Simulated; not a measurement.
# ZrO2 (P2_1/c): G0W0 under other settings

Aim: change settings of a G0W0 run on ZrO2 (P2_1/c) and see what moves.

Program: an electronic-structure code. Level of theory: G0W0 on r2SCAN, plane waves, PAW. Results are calculated unless marked as measured.

Most raw output is cut from this account.

In doubt: masses and optical values from hybrid runs of this build are listed as unsure (step 4), which bears on the screening that GW takes from such a start.

**1. Starting point**

Symmetry: P2_1/c, No. 14, monoclinic system. Conventional cell: a = 5.149 Å, b = 5.202 Å, c = 5.323 Å, α = 90.00°, β = 99.16°, γ = 90.00°. Zr has 7 O at 2.05 to 2.27 Å nearest. Nearest to O lie 4 Zr at 2.15 to 2.27 Å. O has 3 Zr at 2.05 to 2.16 Å nearest. Farther neighbours and most contacts between anions are not listed.

The cell and positions come from the Crystallography Open Database and are kept as given unless a step says otherwise. The default PAW set here is soft_2. Its files were made with PBE.

**2. The base run: 2×2×2 mesh, 358 empty bands, screening to 108 eV**

G0W0 replaces the xc potential by the self-energy, built once from these orbitals. Only a window of levels is corrected, while the sums run over the empty bands that the input names.

Input file input.yaml:

```yaml
crystal:
  lattice:
    - [5.1487, 0.0, 0.0]
    - [0.0, 5.2023, 0.0]
    - [-0.8477618041, 0.0, 5.2551587544]
  atoms:
    - { symbol: Zr, position: [0.2762, 0.0397, 0.209] }
    - { symbol: Zr, position: [0.7238, 0.5397, 0.291] }
    - { symbol: Zr, position: [0.7238, 0.9603, 0.791] }
    - { symbol: Zr, position: [0.2762, 0.4603, 0.709] }
    - { symbol: O, position: [0.449, 0.7559, 0.4792] }
    - { symbol: O, position: [0.551, 0.2559, 0.0208] }
    - { symbol: O, position: [0.551, 0.2441, 0.5208] }
    - { symbol: O, position: [0.449, 0.7441, 0.9792] }
    - { symbol: O, position: [0.0694, 0.3315, 0.3463] }
    - { symbol: O, position: [0.9306, 0.8315, 0.1537] }
    - { symbol: O, position: [0.9306, 0.6685, 0.6537] }
    - { symbol: O, position: [0.0694, 0.1685, 0.8463] }
kpoints:
  mp_grid: { grid: [2, 2, 2] }
hamiltonian:
  xc: r2scan
scf:
  occupations: { method: fixed }
gw:
  n_empty_bands: 358
  ecut_chi: 108
  qp_bands: [v4, c4]
  qp_kpoints: band_edges
  screening: { model: contour_deformation }
```

Command:

```console
dft run input.yaml --threads 3 --pin off --max-ram 92160MiB --backend cuda --events-out ev --progress --plain --runs-dir out --devices 1 --max-vram 13GiB
```

It took 25 s on 1 × NVIDIA H100 80GB HBM3 (shared by 6 runs) with 3 threads of AMD EPYC 7R13 (Zen 3), shared host; peak memory 1.6 GiB.

Numbers from this step:

```yaml
bands_summed: 406
rpa_eps_infinity_on_this_mesh_eigenvalues: 4.379, 4.708, 4.736
plane_waves_in_the_screening_matrix: 363
q_points_in_the_mesh: 8
g0w0_gap_on_the_mesh: 5.253 eV
k_of_the_valence_top: 0, 0, 0
k_of_the_conduction_bottom: -0.5, 0, 0
starting_gap_on_the_mesh: 4.162 eV
z_at_the_valence_top: 0.7621
z_at_the_conduction_bottom: 0.8122
least_direct_g0w0_gap_on_the_computed_points: 5.336 eV
```

The gap on the mesh goes from 4.16 eV to 5.25 eV, a correction of +1.09 eV. Between the two edge states, bare exchange in place of the xc potential would open the gap by 10.55 eV, and correlation takes back 9.46 eV.

**3. Variant: coarser q mesh**

Edit input.yaml of step 2 so:

```diff
@@ -25,4 +25,4 @@
 gw:
-  n_empty_bands: 358
-  ecut_chi: 108
+  n_empty_bands: 319
+  ecut_chi: 100
   qp_bands: [v4, c4]
@@ -30 +30,2 @@
   screening: { model: contour_deformation }
+  q_mesh: [1, 1, 1]
```

It took 20 s on 1 × NVIDIA H100 80GB HBM3 (shared by 6 runs) with 3 threads; peak memory 1.5 GiB; 15 s of CPU time.

Against the base:

```
              setting  base    variant
          empty bands   358        319
screening cutoff (eV)   108        100
               q mesh     -  [1, 1, 1]
```

```
                                    quantity  variant   base
                    starting gap on the mesh    4.162  4.162
                        G0W0 gap on the mesh    5.308  5.253
least direct G0W0 gap on the computed points    5.413  5.336
                        Z at the valence top    0.754  0.762
                  Z at the conduction bottom    0.802  0.812
```

**4. Variant: starting point**

This step: G0W0 on r2SCANh, plane waves, PAW.

Edit input.yaml of step 3 so:

```diff
@@ -21,3 +21,3 @@
 hamiltonian:
-  xc: r2scan
+  xc: r2scanh
 scf:
@@ -30,2 +30 @@
   screening: { model: contour_deformation }
-  q_mesh: [1, 1, 1]
```

Run time: 64 s. Hardware: 1 × NVIDIA H100 80GB HBM3 (shared by 6 runs) with 3 threads; peak memory 1.9 GiB.

The G0W0 gap on the mesh is 5.548 eV.

Against the base:

```
              setting    base  variant
                start  r2SCAN  r2SCANh
          empty bands     358      319
screening cutoff (eV)     108      100
```

```
                                    quantity  variant   base
                    starting gap on the mesh    5.024  4.162
                        G0W0 gap on the mesh    5.548  5.253
least direct G0W0 gap on the computed points    5.632  5.336
                        Z at the valence top    0.781  0.762
                  Z at the conduction bottom    0.827  0.812
```

**5. Summary of results**

| Property | Result |
| --- | --- |
| base | 5.25 eV, 25 s |
| coarser q mesh | 5.31 eV, 20 s |
| starting point | 5.55 eV, 64 s |

In words: Coarser q mesh: the gap moves by +0.05 eV; such settings are too crude to quote. The variant differs from the base in empty bands, screening cutoff and q mesh together, so the change can't be laid to one of them. Starting point: the gap moves by +0.29 eV and the time by a factor of 2.6. The variant differs from the base in start, empty bands and screening cutoff together, so the change can't be laid to one of them. All runs here use a coarse mesh and modest cutoffs; they test settings and are not final values. The 2×2×2 mesh is coarse for this cell (its supercell is 10 Å along the shortest edge). The RPA ε∞ on it, from the r2SCAN start, is 4.38, 4.71 and 4.74; such meshes misread the long-range screening, most where the gap is narrow. The many-body steps are scalar-relativistic: spin-orbit coupling is not in them.

[Paths, hosts, dates, memory and timing lines, banners, echoed tables and standing remarks are left out of the program output.]

[Logs are printed without paths, hosts, clocks, repeated set-up lines and the standing remarks that a program may print on its own settings, such as how far it seeks lower states.]

[Runs of the session that timed out or met a known fault of the program may be left out.]

[Cells called generated may have been cut or substituted from an entry of the Crystallography Open Database or the Materials Project.]

[Hosts, paths, dates, database ids (printed as entryN), source tags and the programs' standing remarks are cut or masked in the printed files.]
